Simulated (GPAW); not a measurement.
# Cl K-edge XANES of InCl (Cmcm), part 2 of 3

What does one-electron theory with a core hole give for the Cl K edge of InCl (Cmcm)?

GPAW 26.7.0; X-ray absorption from dipole matrix elements to empty bands, plane-wave PAW LDA.

So far. Step 2 (The field without a hole): The mesh shows a gap of 1.09 eV, so the hole is first treated in a charged cell, without the excited electron. Step 3 (Spectrum without a core hole, Cl atom 3): Main maxima below 24 eV (height): 2.3 eV (2.30), 9.7 eV (0.89) and 18.5 eV (1.16). A K edge sees empty p states on the absorber.

## Step 5: Spectrum with FCH, Cl atom 3

The holes are 7.9 Å apart. In GPAW the data set carries the hole's charge, so charge=0 means a charged cell and charge=-1 a neutral one. The excited electron is left out and a uniform background balances the charge. After the field has converged, empty bands are computed with the density fixed and the dipole matrix elements are summed.

Input file xas.py:

```python
import numpy as np
from ase import Atoms
from ase.parallel import parprint, paropen
from gpaw import GPAW, PW, FermiDirac, Mixer, MixerDif, setup_paths
from gpaw.test import gen
setup_paths.insert(0, '.')
gen('Cl', name='fch1s', xcname='LDA', corehole=(1, 0, 1), write_xml=True)
from gpaw.mpi import world
world.barrier()

atoms = Atoms('In8Cl8',
    cell=[[2.16343599, -6.10763665, 4.43369647],
     [2.16343599, 6.10763665, 4.43369647],
     [-8.65374395, 0, 0]],
    scaled_positions=[[0.23469874, 0.01530126, 0.8125],
     [0.73469874, 0.51530126, 0.0625],
     [0.23469874, 0.01530126, 0.3125],
     [0.73469874, 0.51530126, 0.5625],
     [0.26530126, 0.48469874, 0.9375],
     [0.76530126, 0.98469874, 0.1875],
     [0.26530126, 0.48469874, 0.4375],
     [0.76530126, 0.98469874, 0.6875],
     [0.0345731, 0.7154269, 0.9375],
     [0.5345731, 0.2154269, 0.1875],
     [0.0345731, 0.7154269, 0.4375],
     [0.5345731, 0.2154269, 0.6875],
     [0.4654269, 0.7845731, 0.8125],
     [0.9654269, 0.2845731, 0.0625],
     [0.4654269, 0.7845731, 0.3125],
     [0.9654269, 0.2845731, 0.5625]],
    pbc=True)
atoms.calc = calc = GPAW(legacy_gpaw=True, mode=PW(430), xc='LDA', setups={8: 'fch1s'},
    kpts={'size': (2, 2, 2), 'gamma': True}, occupations=FermiDirac(0.02),
    charge=0, mixer=Mixer(0.1, 5, 50), maxiter=150,
    convergence={'density': 0.0001}, txt='scf.txt')
energy = atoms.get_potential_energy() + calc.get_reference_energy()
ef = calc.get_fermi_level()
out = dict(energy=energy, fermi=ef, forces=atoms.get_forces().tolist())
parprint(f'all-electron energy {energy:.4f} eV, Fermi level {ef:.4f} eV')
ev = np.array([[calc.get_eigenvalues(k, s) for k in range(len(calc.get_ibz_k_points()))] for s in range(calc.get_number_of_spins())])
out['homo'], out['lumo'], out['counts'] = ev[ev < ef].max(), ev[ev > ef].min(), sorted(set((ev < ef).sum((0, 2)).tolist()))
out['filled'] = (ev[:, 0] < ef).sum(1).tolist()

from ase.units import Ha
from gpaw.xas import dipole_matrix_elements
nb = int(calc.get_number_of_electrons() / 2) + 281
top, nb = nb, nb + 8 + nb // 12
nscf = calc.fixed_density(kpts={'size': (2, 2, 2), 'gamma': True}, nbands=nb,
    convergence={'bands': top, 'eigenstates': 1e-5}, maxiter=60, txt='nscf.txt')
cell = atoms.cell.array
ops = [cell.T @ U.T @ np.linalg.inv(cell.T) for U in nscf.wfs.kd.symmetry.op_scc]
filled = [80]  # bands filled in the ground state, by spin
E = np.arange(-6, 34, 0.1)
fwhm = np.interp(E, [4, 25], [0.9, 3.5])
Y, X, zero, highest = 0, 0, 1e9, 1e9
for spin in range(nscf.get_number_of_spins()):
    wfs = nscf.wfs
    A = dipole_matrix_elements(wfs.setups[8])
    eps = np.zeros((wfs.kd.nibzkpts, nb))
    d = np.zeros((3, A.shape[1], wfs.kd.nibzkpts, nb), complex)
    for kpt in wfs.kpt_u:
        if kpt.s == spin and 8 in kpt.P_ani:
            eps[kpt.k] = kpt.eps_n * Ha
            d[:, :, kpt.k] = (kpt.weight * wfs.nspins / 2) ** 0.5 * np.inner(A, kpt.P_ani[8])
    world.sum(eps)
    world.sum(d)
    T = np.einsum('amkn,bmkn->abkn', d, d.conj()).real
    T = sum(np.einsum('ai,ijkn,bj->abkn', R, T, R) for R in ops) / len(ops)
    empty = np.ones_like(eps, bool) & (np.arange(nb) >= filled[spin])
    zero, highest = min(zero, eps[empty].min()), min(highest, eps[:, top - 1].min())
    lines = [(eps, T, empty)] if spin == 0 else lines + [(eps, T, empty)]
for eps, T, empty in lines:
    f = np.einsum('aakn->akn', T).reshape(3, -1)
    x = eps.ravel() - zero
    w = np.interp(x, E, fwhm) / 2.35482
    g = np.exp(-0.5 * ((E[:, None] - x) / w) ** 2) / (w * (2 * np.pi) ** 0.5)
    Y = Y + (f * empty.ravel()) @ g.T
    X = X + (f * ~empty.ravel()) @ g.T
out.update(E=E.round(2).tolist(), xas=Y.tolist(), xes=X.tolist(), zero=zero, valid=highest - zero, nk=len(eps), nb=nb)
for i in range(0, len(E), 10):
    parprint(f'{E[i]:7.2f}', *(f'{v:10.3e}' for v in Y[:, i]))
import json
with paropen('out.json', 'w') as f:
    json.dump(out, f)
```

On the command line:

```console
$ OMP_NUM_THREADS=1 mpirun -n 4 gpaw python xas.py
```

Numbers of over 12 decimals in the logs are rounded to 6 here.

The program printed:

```text
Input parameters:
  convergence: {density: 0.0001}
  kpts: {gamma: True,
         size: (2, 2, 2)}
  maxiter: 150
  mixer: {backend: pulay,
          beta: 0.1,
          method: separate,
          nmaxold: 5,
          weight: 50}
  mode: {ecut: 430.0,
         name: pw}
  occupations: {fixmagmom: False,
                name: fermi-dirac,
                width: 0.02}
  setups: {8: fch1s}

Initialize ...

[... PAW data sets ...]

Reference energy: -1375991.291468  # eV

Spin-paired calculation

[... convergence settings ...]
Symmetries present (total): 1
  [... symmetry matrices ...]

8 k-points: 2 x 2 x 2 Monkhorst-Pack grid + [1/4,1/4,1/4]
8 k-points in the irreducible part of the Brillouin zone
       k-points in crystal coordinates                weights
   0:     0.00000000    0.00000000    0.00000000          1/8
   1:     0.00000000    0.00000000    0.50000000          1/8
   2:     0.00000000    0.50000000    0.00000000          1/8
   3:     0.00000000    0.50000000    0.50000000          1/8
   4:     0.50000000    0.00000000    0.00000000          1/8
   5:     0.50000000    0.00000000    0.50000000          1/8
   6:     0.50000000    0.50000000    0.00000000          1/8
   7:     0.50000000    0.50000000    0.50000000          1/8

Wave functions: Plane wave expansion
  Cutoff energy: 430.000 eV
  Number of coefficients (min, max): 9474, 9546
  Pulay-stress correction: 0.000000 eV/Ang^3 (de/decut=0.000000)
  Using FFTW library
  Wavefunction extrapolation:
    Improved wavefunction reuse through dual PAW basis

Occupation numbers: Fermi-Dirac:
  width: 0.0200  # eV

Eigensolver
   Davidson(niter=2)

Densities:
  Coarse grid: 40*40*42 grid
  Fine grid: 80*80*84 grid
  Total Charge: 1.000000

Density mixing:
  Method: separate
  Backend: pulay
  Linear mixing parameter: 0.1
  old densities: 5
  Width of damping distribution: 1.1
  Damping of long wavelength oscillations: 50

[... Hamiltonian set-up ...]
Number of atoms: 16
Number of atomic orbitals: 104
Number of bands in calculation: 100
Number of valence electrons: 160
Bands to converge: occupied

... initialized

Initializing position-dependent things.

Density initialized from atomic densities
Creating initial wave functions:
  100 bands from LCAO basis set

                     In         In

                Cl         Cl
             Cl        Cl
                    In        In
           In        In
                  Cl        Cl
              Cl         Cl

         In         In

Atomic positions and initial magnetic moments

Positions:
   0 In    -6.490308   -1.340000    1.108424    ( 0.0000,  0.0000,  0.0000)
   1 In     2.163436   -1.340000    5.542121    ( 0.0000,  0.0000,  0.0000)
   2 In    -2.163436   -1.340000    1.108424    ( 0.0000,  0.0000,  0.0000)
   3 In    -2.163436   -1.340000    5.542121    ( 0.0000,  0.0000,  0.0000)
   4 In    -6.490308    1.340000    3.325272    ( 0.0000,  0.0000,  0.0000)
   5 In     2.163436    1.340000    7.758969    ( 0.0000,  0.0000,  0.0000)
   6 In    -2.163436    1.340000    3.325272    ( 0.0000,  0.0000,  0.0000)
[...]
13 Cl     2.163436   -4.158408    5.542121    ( 0.0000,  0.0000,  0.0000)
  14 Cl     0.000000    1.949229    5.542121    ( 0.0000,  0.0000,  0.0000)
  15 Cl    -2.163436   -4.158408    5.542121    ( 0.0000,  0.0000,  0.0000)

Unit cell:
           periodic     x           y           z      points  spacing
  1. axis:    yes    2.163436   -6.107637    4.433696    40     0.1794
  2. axis:    yes    2.163436    6.107637    4.433696    40     0.1794
  3. axis:    yes   -8.653744    0.000000    0.000000    42     0.1852

  Lengths:   7.851200   7.851200   8.653744
  Angles:  105.995080 105.995080 102.141769

Effective grid spacing dv^(1/3) = 0.1911

iter:   1   -76.113201
iter:   2   -74.128756   -1.63  -1.29
iter:   3   -71.794162   -1.42  -1.40
iter:   4   -71.617774   -2.51  -1.67
iter:   5   -71.541504   -2.70  -1.84
iter:   6   -71.500485   -3.26  -2.06
iter:   7   -71.496883c  -3.80  -2.37
iter:   8   -71.494945c  -4.75  -2.77
iter:   9   -71.494273c  -4.58  -2.87
iter:  10   -71.494329c  -5.84  -3.20
iter:  11   -71.494262c  -6.10  -3.39
iter:  12   -71.494259c  -6.54  -3.58
iter:  13   -71.494254c  -6.54  -3.68
iter:  14   -71.494255c  -7.45c -4.07c

Converged after 14 iterations.

Dipole moment: (-0.982561, 1.296618, -0.597441) |e|*Ang

Energy contributions relative to reference atoms: (reference = -1375991.291468)

Kinetic:        +96.822493
Potential:     -118.137689
External:        +0.000000
XC:             -52.226159
Entropy (-ST):   -0.000000
Local:           +2.047100
SIC:             +0.000000
--------------------------
Free energy:    -71.494255
Extrapolated:   -71.494255

Showing only first 2 kpts
 Kpt  Band  Eigenvalues  Occupancy
  0    78      2.16100    2.00000
  0    79      2.26619    2.00000
  0    80      4.61893    0.00000
  0    81      4.74117    0.00000

  1    78      2.46567    2.00000
  1    79      2.55837    2.00000
  1    80      4.61402    0.00000
[...]
Fermi level: 3.69359

Gap: 1.538 eV
Transition (v -> c):
  (s=0, k=4, n=79, [0.50, 0.00, 0.00]) -> (s=0, k=4, n=80, [0.50, 0.00, 0.00])
No difference between direct/indirect transitions

Forces in eV/Ang:
  0 In    0.47362   -0.18927    0.44925
  1 In   -0.47362   -0.18927   -0.44925
  2 In   -0.44655   -0.08833    0.47853
  3 In    0.44655   -0.08833   -0.47853
  4 In    0.00001   -0.95237   -0.00000
  5 In   -0.06429    0.26831    0.00794
  6 In    0.00001    0.17114   -0.00000
[...]
13 Cl    0.09873    0.08441    0.10439
 14 Cl    0.09480   -0.02476   -0.05878
 15 Cl   -0.09480   -0.02476    0.05878
Scalar-relativistic atomic LDA calculation for Cl (Chlorine, Z=17)
Core hole in 1s state (1s occupation: 1.0)
450 radial gridpoints.
|------------------------------------------------|
|------------------------------------------------|
[... the atom generator's iteration count ...]

Energy contributions:
-------------------------
Kinetic:     +356.732518
XC:           -22.239746
Potential:   -690.338691
-------------------------
Total:       -355.845919

state      eigenvalue         ekin         rmax
-----------------------------------------------
1s^1.0 :  -107.726002   141.772241        0.059
2s^2.0 :   -10.972790    23.767707        0.349
2p^6.0 :    -8.968435    23.615349        0.282
3s^2.0 :    -1.303438     4.240034        1.185
3p^5.0 :    -0.820961     3.450540        1.257
-----------------------------------------------
(units: Bohr and Hartree)

Generating PAW setup
Kinetic energy of the core from tauc = 331.998599
Cutoffs:
rc(s)=1.500
rc(p)=1.500
rc(d)=1.500
rc(vbar)=1.350
rc(comp)=1.500
rc(nct)=1.500

Kinetic energy of the core states: 330.999752
Charge: 1.0
Core electrons: 9.0
Valence electrons: 7.0
Pseudo-core charge: 0.090694
Shape function alpha=4.444
Pseudo-electron charge 7.494753
state    eigenvalue         norm
--------------------------------
3s(2) :    -1.303438     1.198160
*s    :    -0.303438
3p(5) :    -0.820961     1.001548
*p    :     0.179039
*d    :     0.000000
--------------------------------

Diagonalizing with gridspacing h=0.050

state   all-electron     PAW
-------------------------------
3s:      -1.303438    -1.304343
3p:      -0.820961    -0.822054
*d:                   -0.151956
*f:                   -0.015229
-------------------------------
all-electron energy -1376062.7857 eV, Fermi level 3.6936 eV
[...]
31.00  1.438e-06  1.345e-06  1.677e-06
  32.00  1.462e-06  1.357e-06  1.658e-06
  33.00  1.621e-06  1.438e-06  1.654e-06
```

Run time: 11 min. Hardware: 4 MPI ranks of Arm Neoverse N1, shared host; peak memory 0.73 GiB.

The Cl K spectrum, Cl atom 3, full core hole (charged cell) (energy from the lowest empty level; intensity scaled to a mean of 1 over the first 20 eV; polarised curves are means over the symmetry-equivalent atoms):

```
E (eV)  isotropic  ε ∥ x  ε ∥ y  ε ∥ z
 -2.00       0.00   0.00   0.00   0.00
 -1.25       0.00   0.00   0.00   0.00
 -0.50       0.07   0.02   0.10   0.10
  0.25       0.77   0.63   1.00   0.68
  1.00       1.30   1.47   1.46   0.98
  1.75       1.79   1.35   1.48   2.53
  2.50       1.02   1.18   0.82   1.05
  3.25       0.76   0.99   0.72   0.56
  4.00       0.78   1.13   0.51   0.71
  4.75       0.61   0.66   0.57   0.60
  5.50       0.47   0.23   0.88   0.31
  6.25       0.42   0.17   0.85   0.24
  7.00       0.48   0.27   0.82   0.33
  7.75       0.65   0.34   1.02   0.57
  8.50       0.87   0.66   1.18   0.76
  9.25       0.96   1.06   0.95   0.87
 10.00       0.95   1.23   0.68   0.95
 10.75       0.99   1.17   0.62   1.18
 11.50       1.11   1.14   0.80   1.39
 12.25       1.17   1.21   0.96   1.34
 13.00       1.13   1.29   0.98   1.10
 13.75       1.12   1.34   0.97   1.06
 14.50       1.17   1.29   0.99   1.22
 15.25       1.22   1.21   1.04   1.39
 16.00       1.25   1.19   1.11   1.44
 16.75       1.26   1.20   1.18   1.38
 17.50       1.25   1.21   1.23   1.29
 18.25       1.22   1.22   1.22   1.22
 19.00       1.16   1.18   1.15   1.14
 19.75       1.08   1.10   1.08   1.05
 20.50       1.00   1.01   1.06   0.94
 21.25       0.96   0.93   1.10   0.84
 22.00       0.96   0.89   1.17   0.81
 22.75       0.99   0.88   1.24   0.84
 23.50       1.04   0.89   1.32   0.91
 24.25       1.09   0.92   1.38   0.97
 25.00       1.11   0.96   1.38   1.00
 25.75       1.10   1.01   1.30   0.99
 26.50       1.06   1.06   1.16   0.97
 27.25       1.03   1.10   1.02   0.96
 28.00       0.99   1.10   0.91   0.97
 28.75       0.96   1.05   0.85   0.99
 29.50       0.93   0.96   0.82   1.00
 30.25       0.90   0.89   0.81   1.00
 31.00       0.88   0.85   0.80   0.99
 31.75       0.88   0.86   0.80   0.99
```

Main maxima below 24 eV (height): 1.8 eV (1.79), 4.1 eV (0.79), 12.2 eV (1.17) and 16.6 eV (1.26). 

The hole costs E(hole) − E(ground) = 2821.08 eV, and the lowest empty level of the hole cell on the spectrum's mesh lies at 4.59 eV, which puts the zero at 2825.67 eV. One term is added: -17.80 eV, since the hole is spin-paired here and a spin-polarised one costs that much less in the free atom (computed apart). The photon energy is then 2807.87 eV. The functional and the charged cell's background leave an error in such absolute values: in the free atom LDA prices this hole 9.7 eV below PBE (computed apart), and PBE is itself good to a few eV.

## Step 6: Excitation energy, Cl atom 3

With the excited electron kept in the cell the system stays neutral, and the energy difference is an excitation energy by itself. In a small cell that electron takes up a good share of the lowest empty band, or all of one, which shifts the value from the true onset.

Changed against the first core-hole run: core hole to XCH, with the smearing that suits a partly filled band.

Input file scf.py:

```python
import numpy as np
from ase import Atoms
from ase.parallel import parprint, paropen
from gpaw import GPAW, PW, FermiDirac, Mixer, MixerDif, setup_paths
from gpaw.test import gen
setup_paths.insert(0, '.')
gen('Cl', name='fch1s', xcname='LDA', corehole=(1, 0, 1), write_xml=True)
from gpaw.mpi import world
world.barrier()

atoms = Atoms('In8Cl8',
    cell=[[2.16343599, -6.10763665, 4.43369647],
     [2.16343599, 6.10763665, 4.43369647],
     [-8.65374395, 0, 0]],
    scaled_positions=[[0.23469874, 0.01530126, 0.8125],
     [0.73469874, 0.51530126, 0.0625],
     [0.23469874, 0.01530126, 0.3125],
     [0.73469874, 0.51530126, 0.5625],
     [0.26530126, 0.48469874, 0.9375],
     [0.76530126, 0.98469874, 0.1875],
     [0.26530126, 0.48469874, 0.4375],
     [0.76530126, 0.98469874, 0.6875],
     [0.0345731, 0.7154269, 0.9375],
     [0.5345731, 0.2154269, 0.1875],
     [0.0345731, 0.7154269, 0.4375],
     [0.5345731, 0.2154269, 0.6875],
     [0.4654269, 0.7845731, 0.8125],
     [0.9654269, 0.2845731, 0.0625],
     [0.4654269, 0.7845731, 0.3125],
     [0.9654269, 0.2845731, 0.5625]],
    pbc=True)
atoms.calc = calc = GPAW(legacy_gpaw=True, mode=PW(430), xc='LDA', setups={8: 'fch1s'},
    kpts={'size': (2, 2, 2), 'gamma': True}, occupations=FermiDirac(0.04),
    charge=-1, mixer=Mixer(0.1, 5, 50), maxiter=150,
    convergence={'density': 0.0001}, txt='scf.txt')
energy = atoms.get_potential_energy() + calc.get_reference_energy()
ef = calc.get_fermi_level()
out = dict(energy=energy, fermi=ef, forces=atoms.get_forces().tolist())
parprint(f'all-electron energy {energy:.4f} eV, Fermi level {ef:.4f} eV')
ev = np.array([[calc.get_eigenvalues(k, s) for k in range(len(calc.get_ibz_k_points()))] for s in range(calc.get_number_of_spins())])
out['homo'], out['lumo'], out['counts'] = ev[ev < ef].max(), ev[ev > ef].min(), sorted(set((ev < ef).sum((0, 2)).tolist()))
out['filled'] = (ev[:, 0] < ef).sum(1).tolist()
import json
with paropen('out.json', 'w') as f:
    json.dump(out, f)
```

On the command line:

```console
$ OMP_NUM_THREADS=1 mpirun -n 4 gpaw python scf.py
```

The program printed:

```text
Input parameters:
  charge: -1
  convergence: {density: 0.0001}
  kpts: {gamma: True,
         size: (2, 2, 2)}
  maxiter: 150
  mixer: {backend: pulay,
          beta: 0.1,
          method: separate,
          nmaxold: 5,
          weight: 50}
  mode: {ecut: 430.0,
         name: pw}
  occupations: {fixmagmom: False,
                name: fermi-dirac,
                width: 0.04}
  setups: {8: fch1s}

Initialize ...

[...]
3s(2) :    -1.303438     1.198160
*s    :    -0.303438
3p(5) :    -0.820961     1.001548
*p    :     0.179039
*d    :     0.000000
--------------------------------

Diagonalizing with gridspacing h=0.050

state   all-electron     PAW
-------------------------------
3s:      -1.303438    -1.304343
3p:      -0.820961    -0.822054
*d:                   -0.151956
*f:                   -0.015229
-------------------------------
all-electron energy -1376058.1790 eV, Fermi level 4.6904 eV
[key lines of the parts left out:]
Converged after 16 iterations.
Dipole moment: (-0.927746, 1.245384, -0.603087) |e|*Ang
Free energy:    -66.899119
Fermi level: 4.69039
```

It took 1.8 min on 4 MPI ranks; peak memory 0.39 GiB.

The total-energy difference is 2825.68 eV. With the free-atom term of -17.80 eV for this edge, the photon energy is 2807.88 eV.

## Step 7: Spectrum with HCH, Cl atom 3

The holes are 7.9 Å apart. The data set carries half a charge, which charge=0 leaves uncompensated but for the background. Half a hole is Slater's transition state, a compromise that weakens the attraction. After the field has converged, empty bands are computed with the density fixed and the dipole matrix elements are summed.

Changed against the first core-hole run: core hole from full to half.

xas.py, as its differences from that of step 5:

```diff
@@ -6,3 +6,3 @@
 setup_paths.insert(0, '.')
-gen('Cl', name='fch1s', xcname='LDA', corehole=(1, 0, 1), write_xml=True)
+gen('Cl', name='hch1s', xcname='LDA', corehole=(1, 0, 0.5), write_xml=True)
 from gpaw.mpi import world
@@ -31,3 +31,3 @@
     pbc=True)
-atoms.calc = calc = GPAW(legacy_gpaw=True, mode=PW(430), xc='LDA', setups={8: 'fch1s'},
+atoms.calc = calc = GPAW(legacy_gpaw=True, mode=PW(430), xc='LDA', setups={8: 'hch1s'},
     kpts={'size': (2, 2, 2), 'gamma': True}, occupations=FermiDirac(0.02),
```

On the command line:

```console
$ OMP_NUM_THREADS=1 mpirun -n 4 gpaw python xas.py
```

The program printed:

```text
Input parameters:
  convergence: {density: 0.0001}
  kpts: {gamma: True,
         size: (2, 2, 2)}
  maxiter: 150
  mixer: {backend: pulay,
          beta: 0.1,
          method: separate,
          nmaxold: 5,
          weight: 50}
  mode: {ecut: 430.0,
         name: pw}
  occupations: {fixmagmom: False,
                name: fermi-dirac,
                width: 0.02}
  setups: {8: hch1s}

Initialize ...

[...]
*p    :     0.446985
*d    :     0.000000
--------------------------------

Diagonalizing with gridspacing h=0.050

state   all-electron     PAW
-------------------------------
3s:      -1.016569    -1.017370
3p:      -0.553015    -0.553825
*d:                   -0.016623
*f:                    0.032295
-------------------------------
all-electron energy -1377495.7942 eV, Fermi level 3.8565 eV
[...]
32.00  1.521e-06  1.452e-06  1.729e-06
  33.00  1.616e-06  1.493e-06  1.691e-06
[key lines of the parts left out:]
Converged after 14 iterations.
Dipole moment: (-0.472447, 0.647261, -0.308281) |e|*Ang
Free energy:    -62.689769
Fermi level: 3.85651
```

Run time: 11 min. Hardware: 4 MPI ranks; peak memory 0.73 GiB.

```
E (eV)  first run  this run
  -2.0       0.00      0.00
  -1.0       0.00      0.00
   0.0       0.46      0.39
   1.0       1.30      1.36
   2.0       1.66      2.04
   3.0       0.74      0.88
   4.0       0.78      0.93
   5.0       0.53      0.63
   6.0       0.42      0.44
   7.0       0.48      0.45
   8.0       0.73      0.66
   9.0       0.94      0.89
  10.0       0.95      0.88
  11.0       1.03      0.93
  12.0       1.16      1.05
  13.0       1.13      1.04
  14.0       1.14      1.07
  15.0       1.20      1.13
  16.0       1.25      1.18
  17.0       1.25      1.21
  18.0       1.23      1.21
  19.0       1.16      1.16
  20.0       1.05      1.06
  21.0       0.97      0.96
  22.0       0.96      0.92
  23.0       1.00      0.95
  24.0       1.07      1.02
  25.0       1.11      1.08
  26.0       1.09      1.07
  27.0       1.04      1.03
  28.0       0.99      0.98
  29.0       0.95      0.93
  30.0       0.91      0.88
  31.0       0.88      0.84
  32.0       0.88      0.82
```

Against the first run the r.m.s. difference is 10 %. The highest intensity below 16 eV goes from 1.8 eV (1.79) to 1.8 eV (2.10).

(Part 2 of 3 ends here.)

[Banner, clock and machine lines of the logs are left out without a mark of their own.]

[Logs are printed without paths, hosts, clocks, repeated set-up lines and the standing remarks that a program may print on its own settings, such as how far it seeks lower states.]

[Hosts, paths, dates, database ids (printed as entryN), source tags and the programs' standing remarks are cut or masked in the printed files.]

[Lists of maxima count a maximum above −3 eV only where it reaches 4 % of the highest in the window and stands out from its surroundings by 2 % of it (1.5 % where it reaches 55 %); shoulders and weaker maxima are passed over, and of the rest the first, up to two pre-edge ones and the few strongest are named.]
